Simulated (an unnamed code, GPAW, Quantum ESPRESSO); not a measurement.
# CsPbCl3: valence-band photoemission, part 5 of 8

What would valence photoemission of CsPbCl3 look like, and what sets its shape?

unnamed code, Quantum ESPRESSO 7.5 and GPAW 26.7.0; DFT, PBE, plane-wave PAW, default files, scalar-relativistic (the session's first sound run).

So far. Step 4 (With PBEsol): At this level the gap is 1.80 eV on the path. Step 5 (Quantum ESPRESSO: self-consistent run): At this level the gap is 1.94 eV on the k-mesh of the self-consistent run, which can miss the band edges.

## Step 7: Projected DOS and spectra

Level of this step: DFT, PBE, plane waves, ultrasoft GBRV pseudopotentials, scalar-relativistic (Quantum ESPRESSO).

projwfc.x splits the states by atom and shell, which the spectra need, since each shell has its own cross section.

projwfc.in reads:

```
&projwfc
  prefix = 'pes'
  outdir = './tmp'
  filpdos = 'pes'
  ngauss = 0
  degauss = 0.00735
  DeltaE = 0.05
  Emin = -23.13
  Emax = 16.87
/
```

Launch:

```bash
> OMP_NUM_THREADS=1 mpirun -n 4 projwfc.x -nk 4 -in projwfc.in > projwfc.out
```

Output:

```text
[banner, memory and clock lines left out]
Program PROJWFC v.7.5 starts

          URL

     ./tmp/pes.save/

     IMPORTANT: XC functional enforced from input :
     Exchange-correlation= PBE
                           (   1   4   3   4   0   0   0)
     Any further DFT definition will be discarded
     Please, verify this is what you really want

     G-vector sticks info

     Check: negative core charge=   -0.000005

     negative rho (up, down):  5.943E-02 0.000E+00

     Gaussian broadening (read from input): ngauss,degauss=   0    0.007350

     Calling projwave ....

  Problem Sizes
  natomwfc =           34
  nbnd     =           36
  nkstot   =           35
  npwx     =         5112
  nkb      =           90

     Atomic states used for projection
     (read from pseudopotential files):

     state #   1: atom   1 (Pb ), wfc  1 (l=2 m= 1)
     state #   2: atom   1 (Pb ), wfc  1 (l=2 m= 2)
     state #   3: atom   1 (Pb ), wfc  1 (l=2 m= 3)
     state #   4: atom   1 (Pb ), wfc  1 (l=2 m= 4)
     state #   5: atom   1 (Pb ), wfc  1 (l=2 m= 5)
     state #   6: atom   1 (Pb ), wfc  2 (l=0 m= 1)
     state #   7: atom   1 (Pb ), wfc  3 (l=1 m= 1)
     state #   8: atom   1 (Pb ), wfc  3 (l=1 m= 2)
     state #   9: atom   1 (Pb ), wfc  3 (l=1 m= 3)
     state #  10: atom   2 (Cs ), wfc  1 (l=0 m= 1)
     state #  11: atom   2 (Cs ), wfc  2 (l=1 m= 1)
     state #  12: atom   2 (Cs ), wfc  2 (l=1 m= 2)
     state #  13: atom   2 (Cs ), wfc  2 (l=1 m= 3)
     state #  14: atom   2 (Cs ), wfc  3 (l=2 m= 1)
     state #  15: atom   2 (Cs ), wfc  3 (l=2 m= 2)
     state #  16: atom   2 (Cs ), wfc  3 (l=2 m= 3)
     state #  17: atom   2 (Cs ), wfc  3 (l=2 m= 4)
     state #  18: atom   2 (Cs ), wfc  3 (l=2 m= 5)
     state #  19: atom   2 (Cs ), wfc  4 (l=0 m= 1)
     state #  20: atom   2 (Cs ), wfc  5 (l=1 m= 1)
     state #  21: atom   2 (Cs ), wfc  5 (l=1 m= 2)
     state #  22: atom   2 (Cs ), wfc  5 (l=1 m= 3)
     state #  23: atom   3 (Cl ), wfc  1 (l=0 m= 1)
     state #  24: atom   3 (Cl ), wfc  2 (l=1 m= 1)
     state #  25: atom   3 (Cl ), wfc  2 (l=1 m= 2)
     state #  26: atom   3 (Cl ), wfc  2 (l=1 m= 3)
     state #  27: atom   4 (Cl ), wfc  1 (l=0 m= 1)
     state #  28: atom   4 (Cl ), wfc  2 (l=1 m= 1)
     state #  29: atom   4 (Cl ), wfc  2 (l=1 m= 2)
     state #  30: atom   4 (Cl ), wfc  2 (l=1 m= 3)
     state #  31: atom   5 (Cl ), wfc  1 (l=0 m= 1)
     state #  32: atom   5 (Cl ), wfc  2 (l=1 m= 1)
     state #  33: atom   5 (Cl ), wfc  2 (l=1 m= 2)
     state #  34: atom   5 (Cl ), wfc  2 (l=1 m= 3)

 k =   0.0000000000  0.0000000000  0.0000000000
==== e(   1) =   -17.18562 eV ====
     psi = 0.996*[#  10]+0.004*[#  19]
    |psi|^2 = 1.000
==== e(   2) =   -12.63954 eV ====
     psi = 0.449*[#   1]+0.449*[#   4]+0.030*[#  23]+0.030*[#  27]+0.030*[#  31]
          +0.006*[#  14]+0.006*[#  17]
    |psi|^2 = 1.000
==== e(   3) =   -12.63954 eV ====
     psi = 0.449*[#   1]+0.449*[#   4]+0.030*[#  23]+0.030*[#  27]+0.030*[#  31]
          +0.006*[#  14]+0.006*[#  17]
    |psi|^2 = 1.000
==== e(   4) =   -12.39645 eV ====
     psi = 0.333*[#   2]+0.333*[#   3]+0.333*[#   5]
    |psi|^2 = 1.000
==== e(   5) =   -12.39645 eV ====
     psi = 0.333*[#   2]+0.333*[#   3]+0.333*[#   5]
    |psi|^2 = 1.000
==== e(   6) =   -12.39645 eV ====
     psi = 0.333*[#   2]+0.333*[#   3]+0.333*[#   5]
    |psi|^2 = 1.000
==== e(   7) =   -10.99427 eV ====
     psi = 0.257*[#  23]+0.257*[#  27]+0.257*[#  31]+0.159*[#  19]+0.069*[#   6]
          +0.002*[#  10]
    |psi|^2 = 1.000
==== e(   8) =   -10.11828 eV ====
     psi = 0.279*[#  23]+0.279*[#  27]+0.279*[#  31]+0.051*[#   1]+0.051*[#   4]
          +0.030*[#  14]+0.030*[#  17]
    |psi|^2 = 0.999
==== e(   9) =   -10.11828 eV ====
     psi = 0.279*[#  23]+0.279*[#  27]+0.279*[#  31]+0.051*[#   1]+0.051*[#   4]
          +0.030*[#  14]+0.030*[#  17]
    |psi|^2 = 0.999
==== e(  10) =    -3.98739 eV ====
     psi = 0.318*[#  11]+0.318*[#  12]+0.318*[#  13]+0.007*[#  20]+0.007*[#  21]
          +0.007*[#  22]+0.003*[#   7]+0.003*[#   8]+0.003*[#   9]+0.002*[#  24]
          +0.002*[#  25]+0.002*[#  28]+0.002*[#  30]+0.002*[#  33]+0.002*[#  34]

    |psi|^2 = 1.000
==== e(  11) =    -3.98739 eV ====
     psi = 0.318*[#  11]+0.318*[#  12]+0.318*[#  13]+0.007*[#  20]+0.007*[#  21]
          +0.007*[#  22]+0.003*[#   7]+0.003*[#   8]+0.003*[#   9]+0.002*[#  24]
          +0.002*[#  25]+0.002*[#  28]+0.002*[#  30]+0.002*[#  33]+0.002*[#  34]

    |psi|^2 = 1.000
==== e(  12) =    -3.98739 eV ====
     psi = 0.318*[#  11]+0.318*[#  12]+0.318*[#  13]+0.007*[#  20]+0.007*[#  21]
          +0.007*[#  22]+0.003*[#   7]+0.003*[#   8]+0.003*[#   9]+0.002*[#  24]
          +0.002*[#  25]+0.002*[#  28]+0.002*[#  30]+0.002*[#  33]+0.002*[#  34]

    |psi|^2 = 1.000
==== e(  13) =    -2.44504 eV ====
     psi = 0.876*[#   6]+0.036*[#  23]+0.036*[#  27]+0.036*[#  31]+0.012*[#  19]

    |psi|^2 = 0.997
==== e(  14) =    -0.49648 eV ====
     psi = 0.201*[#  26]+0.201*[#  29]+0.201*[#  32]+0.084*[#   7]+0.084*[#   8]
          +0.084*[#   9]+0.018*[#  24]+0.018*[#  25]+0.018*[#  28]+0.018*[#  30]
          +0.018*[#  33]+0.018*[#  34]+0.009*[#  20]+0.009*[#  21]+0.009*[#  22]
          +0.003*[#  11]+0.003*[#  12]+0.003*[#  13]
    |psi|^2 = 0.998
==== e(  15) =    -0.49648 eV ====
     psi = 0.201*[#  26]+0.201*[#  29]+0.201*[#  32]+0.084*[#   7]+0.084*[#   8]
          +0.084*[#   9]+0.018*[#  24]+0.018*[#  25]+0.018*[#  28]+0.018*[#  30]
          +0.018*[#  33]+0.018*[#  34]+0.009*[#  20]+0.009*[#  21]+0.009*[#  22]
          +0.003*[#  11]+0.003*[#  12]+0.003*[#  13]
    |psi|^2 = 0.998
==== e(  16) =    -0.49648 eV ====
     psi = 0.201*[#  26]+0.201*[#  29]+0.201*[#  32]+0.084*[#   7]+0.084*[#   8]
          +0.084*[#   9]+0.018*[#  24]+0.018*[#  25]+0.018*[#  28]+0.018*[#  30]
          +0.018*[#  33]+0.018*[#  34]+0.009*[#  20]+0.009*[#  21]+0.009*[#  22]
          +0.003*[#  11]+0.003*[#  12]+0.003*[#  13]
    |psi|^2 = 0.998
[...]
psi = 0.166*[#  24]+0.166*[#  25]+0.166*[#  28]+0.166*[#  30]+0.166*[#  33]
          +0.166*[#  34]
[...]
psi = 0.166*[#  24]+0.166*[#  25]+0.166*[#  28]+0.166*[#  30]+0.166*[#  33]
          +0.166*[#  34]
[...]
psi = 0.166*[#  24]+0.166*[#  25]+0.166*[#  28]+0.166*[#  30]+0.166*[#  33]
          +0.166*[#  34]
[...]
psi = 0.138*[#  24]+0.138*[#  25]+0.138*[#  28]+0.138*[#  30]+0.138*[#  33]
          +0.138*[#  34]+0.054*[#  26]+0.054*[#  29]+0.054*[#  32]+0.002*[#  11]
          +0.002*[#  12]+0.002*[#  13]
[...]
+0.138*[#  34]+0.054*[#  26]+0.054*[#  29]+0.054*[#  32]+0.002*[#  11]
[...]
+0.002*[#  34]
[...]
+0.001*[#  20]+0.001*[#  21]+0.001*[#  22]
[...]
+0.001*[#  20]+0.001*[#  21]+0.001*[#  22]
[...]
psi = 0.260*[#  15]+0.260*[#  16]+0.260*[#  18]
[...]
+0.002*[#  31]
[...]
+0.006*[#  30]+0.006*[#  33]+0.006*[#  34]
[...]
+0.006*[#  30]+0.006*[#  33]+0.006*[#  34]
[...]
psi = 0.035*[#  15]+0.035*[#  16]+0.035*[#  18]
[...]
+0.022*[#  22]
[...]
+0.022*[#  22]
[...]
+0.002*[#  27]+0.002*[#  31]
[...]
k =   0.0000000000  0.0000000000  0.2500000000
[...]
+0.002*[#  17]
[...]
+0.001*[#  26]+0.001*[#  29]+0.001*[#  32]
[...]
psi = 0.333*[#   2]+0.333*[#   3]+0.333*[#   5]
[...]
psi = 0.333*[#   2]+0.333*[#   3]+0.333*[#   5]
[...]
+0.004*[#   9]+0.002*[#   1]+0.002*[#   4]+0.002*[#  10]
[...]
+0.009*[#   7]+0.009*[#   8]+0.009*[#   9]+0.003*[#  19]
[...]
+0.001*[#  30]+0.001*[#  33]+0.001*[#  34]
[...]
+0.002*[#  13]
[...]
+0.002*[#  13]
[...]
+0.001*[#  10]
[...]
+0.159*[#  34]+0.021*[#  14]+0.021*[#  17]
[...]
+0.002*[#  17]
[...]
+0.002*[#  26]+0.002*[#  29]+0.002*[#  32]
[...]
+0.001*[#  20]+0.001*[#  21]+0.001*[#  22]
[...]
psi = 0.005*[#  20]+0.005*[#  21]+0.005*[#  22]+0.003*[#  19]
[...]
k =   0.0000000000  0.0000000000  0.3750000000
[...]
k =   0.0000000000  0.0000000000 -0.5000000000
[...]
+0.003*[#  22]+0.003*[#  23]+0.003*[#  27]+0.003*[#  31]
[...]
+0.003*[#   4]+0.002*[#  23]+0.002*[#  27]+0.002*[#  31]
[...]
k =   0.0000000000  0.1250000000  0.1250000000
[...]
+0.164*[#  34]+0.004*[#  15]+0.004*[#  16]+0.004*[#  18]
[...]
+0.002*[#  28]+0.002*[#  30]+0.002*[#  33]+0.002*[#  34]
[...]
k =   0.0000000000  0.1250000000  0.2500000000
[...]
+0.009*[#   7]+0.009*[#   8]+0.009*[#   9]+0.002*[#  19]
[...]
+0.003*[#  18]+0.001*[#  11]+0.001*[#  12]+0.001*[#  13]
[...]
+0.001*[#  10]+0.001*[#  11]+0.001*[#  12]+0.001*[#  13]
[...]
+0.003*[#  19]+0.002*[#  20]+0.002*[#  21]+0.002*[#  22]
[...]
+0.162*[#  34]+0.007*[#  15]+0.007*[#  16]+0.007*[#  18]
[...]
k =   0.0000000000  0.1250000000  0.3750000000
[...]
k =   0.0000000000  0.1250000000 -0.5000000000
[...]
psi = 0.333*[#   2]+0.333*[#   3]+0.333*[#   5]
[...]
psi = 0.003*[#  20]+0.003*[#  21]+0.003*[#  22]
[...]
k =   0.0000000000  0.2500000000  0.2500000000
[...]
psi = 0.333*[#   2]+0.333*[#   3]+0.333*[#   5]
[...]
psi = 0.333*[#   2]+0.333*[#   3]+0.333*[#   5]
[...]
psi = 0.333*[#   2]+0.333*[#   3]+0.333*[#   5]
[...]
+0.005*[#  28]+0.005*[#  30]+0.005*[#  33]+0.005*[#  34]
[...]
+0.079*[#   9]+0.010*[#  26]+0.010*[#  29]+0.010*[#  32]
[...]
+0.005*[#  30]+0.005*[#  33]+0.005*[#  34]+0.005*[#   6]
[...]
+0.027*[#  16]+0.027*[#  18]+0.016*
[... cut ...]
[...]
+0.004*[#  20]+0.004*[#  21]+0.004*[#  22]+0.002*[#  10]
[...]
+0.002*[#  20]+0.002*[#  21]+0.002*[#  22]
[...]
+0.002*[#  20]+0.002*[#  21]+0.002*[#  22]
[...]
+0.009*[#  31]+0.005*[#   6]
[...]
+0.009*[#  33]+0.009*[#  34]
[...]
+0.009*[#  33]+0.009*[#  34]
[...]
+0.002*[#  29]+0.002*[#  32]
[...]
+0.003*[#  23]+0.003*[#  27]+0.003*[#  31]
[...]
k =   0.2500000000  0.2500000000  0.3750000000
[...]
+0.003*[#  26]+0.003*[#  29]+0.003*[#  32]
[...]
psi = 0.333*[#   2]+0.333*[#   3]+0.333*[#   5]
[...]
psi = 0.333*[#   2]+0.333*[#   3]+0.333*[#   5]
[...]
psi = 0.333*[#   2]+0.333*[#   3]+0.333*[#   5]
[...]
+0.002*[#   4]
[...]
+0.005*[#  17]+0.001*[#  19]
[...]
+0.002*[#  17]
[...]
+0.003*[#  22]
[...]
+0.002*[#  34]
[...]
+0.002*[#  34]
[...]
+0.001*[#  21]+0.001*[#  22]+0.001*[#  14]+0.001*[#  17]
[...]
+0.001*[#  20]+0.001*[#  21]+0.001*[#  22]
[...]
+0.002*[#  12]+0.002*[#  13]+0.001*[#  19]
[...]
+0.002*[#  11]+0.002*[#  12]+0.002*[#  13]+0.002*[#  10]
[...]
+0.002*[#   7]+0.002*[#   8]+0.002*[#   9]
[...]
+0.004*[#   6]+0.001*[#  23]+0.001*[#  27]+0.001*[#  31]
[...]
+0.005*[#  16]+0.005*[#  18]
[...]
+0.001*[#  17]
[...]
+0.006*[#  31]+0.002*[#  19]
[...]
+0.003*[#  21]+0.003*[#  22]+0.001*[#  19]
    |psi|^2 = 0.964
==== e(  24) =     7.91958 eV ====
     psi = 0.190*[#   7]+0.190*[#   8]+0.190*[#   9]+0.050*[#  26]+0.050*[#  29]
[...]
|psi|^2 = 0.951
==== e(  25) =     8.05496 eV ====
     psi = 0.186*[#   7]+0.186*[#   8]+0.186*[#   9]+0.049*[#   6]+0.046*[#  26]
[...]
+0.001*[#  13]
    |psi|^2 = 0.948
==== e(  26) =     9.24412 eV ====
     psi = 0.417*[#  19]+0.047*[#  15]+0.047*[#  16]+0.047*[#  18]+0.034*[#  20]
[...]
|psi|^2 = 0.894
==== e(  27) =     9.76669 eV ====
     psi = 0.155*[#  14]+0.155*[#  17]+0.122*[#  15]+0.122*[#  16]+0.122*[#  18]
[...]
+0.001*[#  12]+0.001*[#  13]
    |psi|^2 = 0.897
==== e(  28) =     9.80971 eV ====
     psi = 0.325*[#  14]+0.325*[#  17]+0.037*[#  15]+0.037*[#  16]+0.037*[#  18]
[...]
+0.006*[#  21]+0.006*[#  22]+0.003*[#  23]+0.003*[#  27]+0.003*[#  31]
          +0.003*[#  11]+0.003*[#  12]+0.003*[#  13]+0.001*[#  26]+0.001*[#  29]
          +0.001*[#  32]
    |psi|^2 = 0.901
==== e(  29) =    10.43861 eV ====
     psi = 0.198*[#  15]+0.198*[#  16]+0.198*[#  18]+0.080*[#  14]+0.080*[#  17]
          +0.040*[#   7]+0.040*[#   8]+0.040*[#   9]+0.007*[#  24]+0.007*[#  25]
          +0.007*[#  28]+0.007*[#  30]+0.007*[#  33]+0.007*[#  34]+0.004*[#  20]
          +0.004*[#  21]+0.004*[#  22]+0.003*[#  23]+0.003*[#  27]+0.003*[#  31]

    |psi|^2 = 0.940
==== e(  30) =    10.46371 eV ====
     psi = 0.192*[#  15]+0.192*[#  16]+0.192*[#  18]+0.080*[#  14]+0.080*[#  17]
          +0.067*[#  19]+0.013*[#  24]+0.013*[#  25]+0.013*[#  28]+0.013*[#  30]
          +0.013*[#  33]+0.013*[#  34]+0.012*[#  20]+0.012*[#  21]+0.012*[#  22]
          +0.006*[#   7]+0.006*[#   8]+0.006*[#   9]+0.003*[#   6]
    |psi|^2 = 0.941
==== e(  31) =    10.56596 eV ====
     psi = 0.149*[#  19]+0.130*[#  15]+0.130*[#  16]+0.130*[#  18]+0.122*[#  14]
          +0.122*[#  17]+0.009*[#  24]+0.009*[#  25]+0.009*[#  28]+0.009*[#  30]
          +0.009*[#  33]+0.009*[#  3
```

This step gave:

```yaml
gap_from_the_dos_mesh: 1.943 eV
share_of_occupied_states_in_no_projected_shell: 0.0015 of the occupied states in the window
```

Simulated valence spectra by photon energy, shown to 13 eV, since a deeper line would dwarf them at some energies; the 100 % can be that line's tail at the edge; this run's widths, added to any smearing of the DOS itself: Gaussian 0.45 eV, Lorentzian 0.2 eV plus 0.05 an eV of depth. The intensity by binding energy, zero at the valence-band maximum; values in % of the maximum within 13 eV:

| binding energy (eV) | 21.2 eV | 150 eV | 600 eV | 1486.7 eV | 8047.8 eV |
| --- | --- | --- | --- | --- | --- |
| -1.0 | 0.789 | 0.763 | 0.946 | 0.889 | 0.580 |
| -0.5 | 1.07 | 1.04 | 1.24 | 1.09 | 0.703 |
| 0.0 | 1.75 | 1.70 | 1.99 | 1.60 | 1.11 |
| 0.5 | 3.80 | 3.74 | 4.28 | 3.22 | 2.61 |
| 1.0 | 8.21 | 8.14 | 9.15 | 6.55 | 5.45 |
| 1.5 | 14.1 | 14.1 | 15.3 | 10.1 | 7.06 |
| 2.0 | 33.0 | 33.0 | 33.7 | 18.7 | 6.58 |
| 2.5 | 92.7 | 92.8 | 92.8 | 47.4 | 8.30 |
| 3.0 | 79.2 | 79.0 | 79.5 | 41.6 | 8.25 |
| 3.5 | 42.8 | 42.0 | 43.3 | 24.6 | 8.32 |
| 4.0 | 24.8 | 23.4 | 24.8 | 15.5 | 7.61 |
| 4.5 | 21.5 | 19.5 | 20.9 | 13.6 | 7.64 |
| 5.0 | 8.19 | 7.04 | 8.12 | 6.17 | 3.94 |
| 5.5 | 3.92 | 2.84 | 4.04 | 4.14 | 3.22 |
| 6.0 | 3.56 | 1.98 | 3.65 | 4.61 | 4.11 |
| 6.5 | 4.66 | 1.94 | 4.70 | 6.70 | 6.68 |
| 7.0 | 8.59 | 2.83 | 8.45 | 12.7 | 13.8 |
| 7.5 | 24.0 | 5.70 | 21.1 | 32.7 | 35.0 |
| 8.0 | 72.4 | 11.8 | 56.3 | 90.4 | 91.0 |
| 8.5 | 53.3 | 9.21 | 42.0 | 67.1 | 67.7 |
| 9.0 | 15.3 | 3.69 | 13.5 | 21.2 | 21.7 |
| 9.5 | 5.99 | 1.87 | 6.06 | 9.77 | 9.48 |
| 10.0 | 3.18 | 1.39 | 4.00 | 6.68 | 6.06 |
| 10.5 | 2.00 | 1.29 | 3.35 | 5.77 | 4.94 |
| 11.0 | 1.39 | 1.36 | 3.28 | 5.75 | 4.70 |
| 11.5 | - | 1.57 | 3.59 | 6.34 | 5.00 |
| 12.0 | - | 1.97 | 4.32 | 7.58 | 5.82 |
| 12.5 | - | 2.68 | 5.71 | 9.80 | 7.36 |

Spectra as before, but with a recipe of its own (widths, and in some runs the light), which changes peak heights and what is resolved: Gaussian 0.45 eV, Lorentzian 0.2 eV plus 0.05 times the binding energy, linear light, analyser at 10°, Fermi edge at 20 K; some photon energies differ too.

(Part 5 of 8 ends here.)

[Logs are printed without paths, hosts, clocks, repeated set-up lines and the standing remarks that a program may print on its own settings, such as how far it seeks lower states.]

[Hosts, paths, dates, database ids (printed as entryN), source tags and the programs' standing remarks are cut or masked in the printed files.]

[Maps of the electrostatic potential energy from the unnamed code leave out the sawtooth potential of an applied field or a dipole correction, so their vacuum need not be flat; work functions include it.]

[Peak lists hold at most the 14 tallest peaks of each spectrum; further lines can be left out.]
